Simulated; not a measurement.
# BeS: electronic free energy of the static lattice less the lowest against volume, fitted and tested on a withheld row

The database entry behind the starting cell differs from later determinations by our own check (0.1 to 0.3 % short, probably kX units), so it need not match the best structure at ambient conditions.

System: BeS, 1 Be and 1 S in the cell, space group F-43m. From the study “Grüneisen parameters and expansion of BeS (F-43m)”.

Method: DFT LDA, scalar-relativistic, plane waves, PAW. Settings shared by all rows: cutoff 420 eV, 8×8×8 k-mesh, fixed occupations.

Each row is one run; the cell is scaled evenly and the fractional positions agree within 0.0002.

Results; the value marked ? is withheld (times on 4 threads of Arm Neoverse V2, shared host):

```tsv
volume (Å³/atom)	electronic free energy of the static lattice less the lowest (meV/atom)	time
13.379	3.174	0.28 s
13.586	0.039	0.77 s
14	0.000	0.77 s
14.207	?	0.29 s
14.483	9.215	0.29 s
```

Q: Fit the rows given and predict the electronic free energy of the static lattice less the lowest at volume = 14.207 Å³/atom.

**Law.** Energy against volume follows the Birch–Murnaghan form, which is a polynomial in the Eulerian strain: second order (which fixes B′ at 4), a parabola in t = (V/14)^(−2/3) − 1. In symbols, E = c0 + c1 t + c2 t², with electronic free energy of the static lattice less the lowest in meV/atom.

**Fit.** Least squares on 4 rows gives c0 = 0.0040549, c1 = -194.835 and c2 = 9709.25.

```tsv
volume (Å³/atom)	t	computed	fit	computed − fit
13.379	0.030709	3.174	3.1773	-0.0033
13.586	0.020213	0.039	0.0328	0.0062
14	0	0.000	0.0041	-0.0041
14.483	-0.022358	9.215	9.2139	0.0011
```

The slope vanishes at t = 0.01003, so the minimum lies at V = 14 × (1 + t)^(−3/2) = 13.79 Å³/atom. There B = V d²E/dV² = (4/9)(1 + t)² (d²E/dt²) / V = 102 GPa.

**Prediction.** At volume = 14.207 Å³/atom, t = -0.0097373, so the law predicts 2.8218 meV/atom. The computed value is 2.816 meV/atom, 0.0058 below the prediction. The row lies between fitted rows, so this is an interpolation.

[Logs are printed without paths, hosts, clocks, repeated set-up lines and the standing remarks that a program may print on its own settings, such as how far it seeks lower states.]

[Hosts, paths, dates, database ids (printed as entryN), source tags and the programs' standing remarks are cut or masked in the printed files.]

[A step with changed settings may run another functional than the one named; its input shows which.]
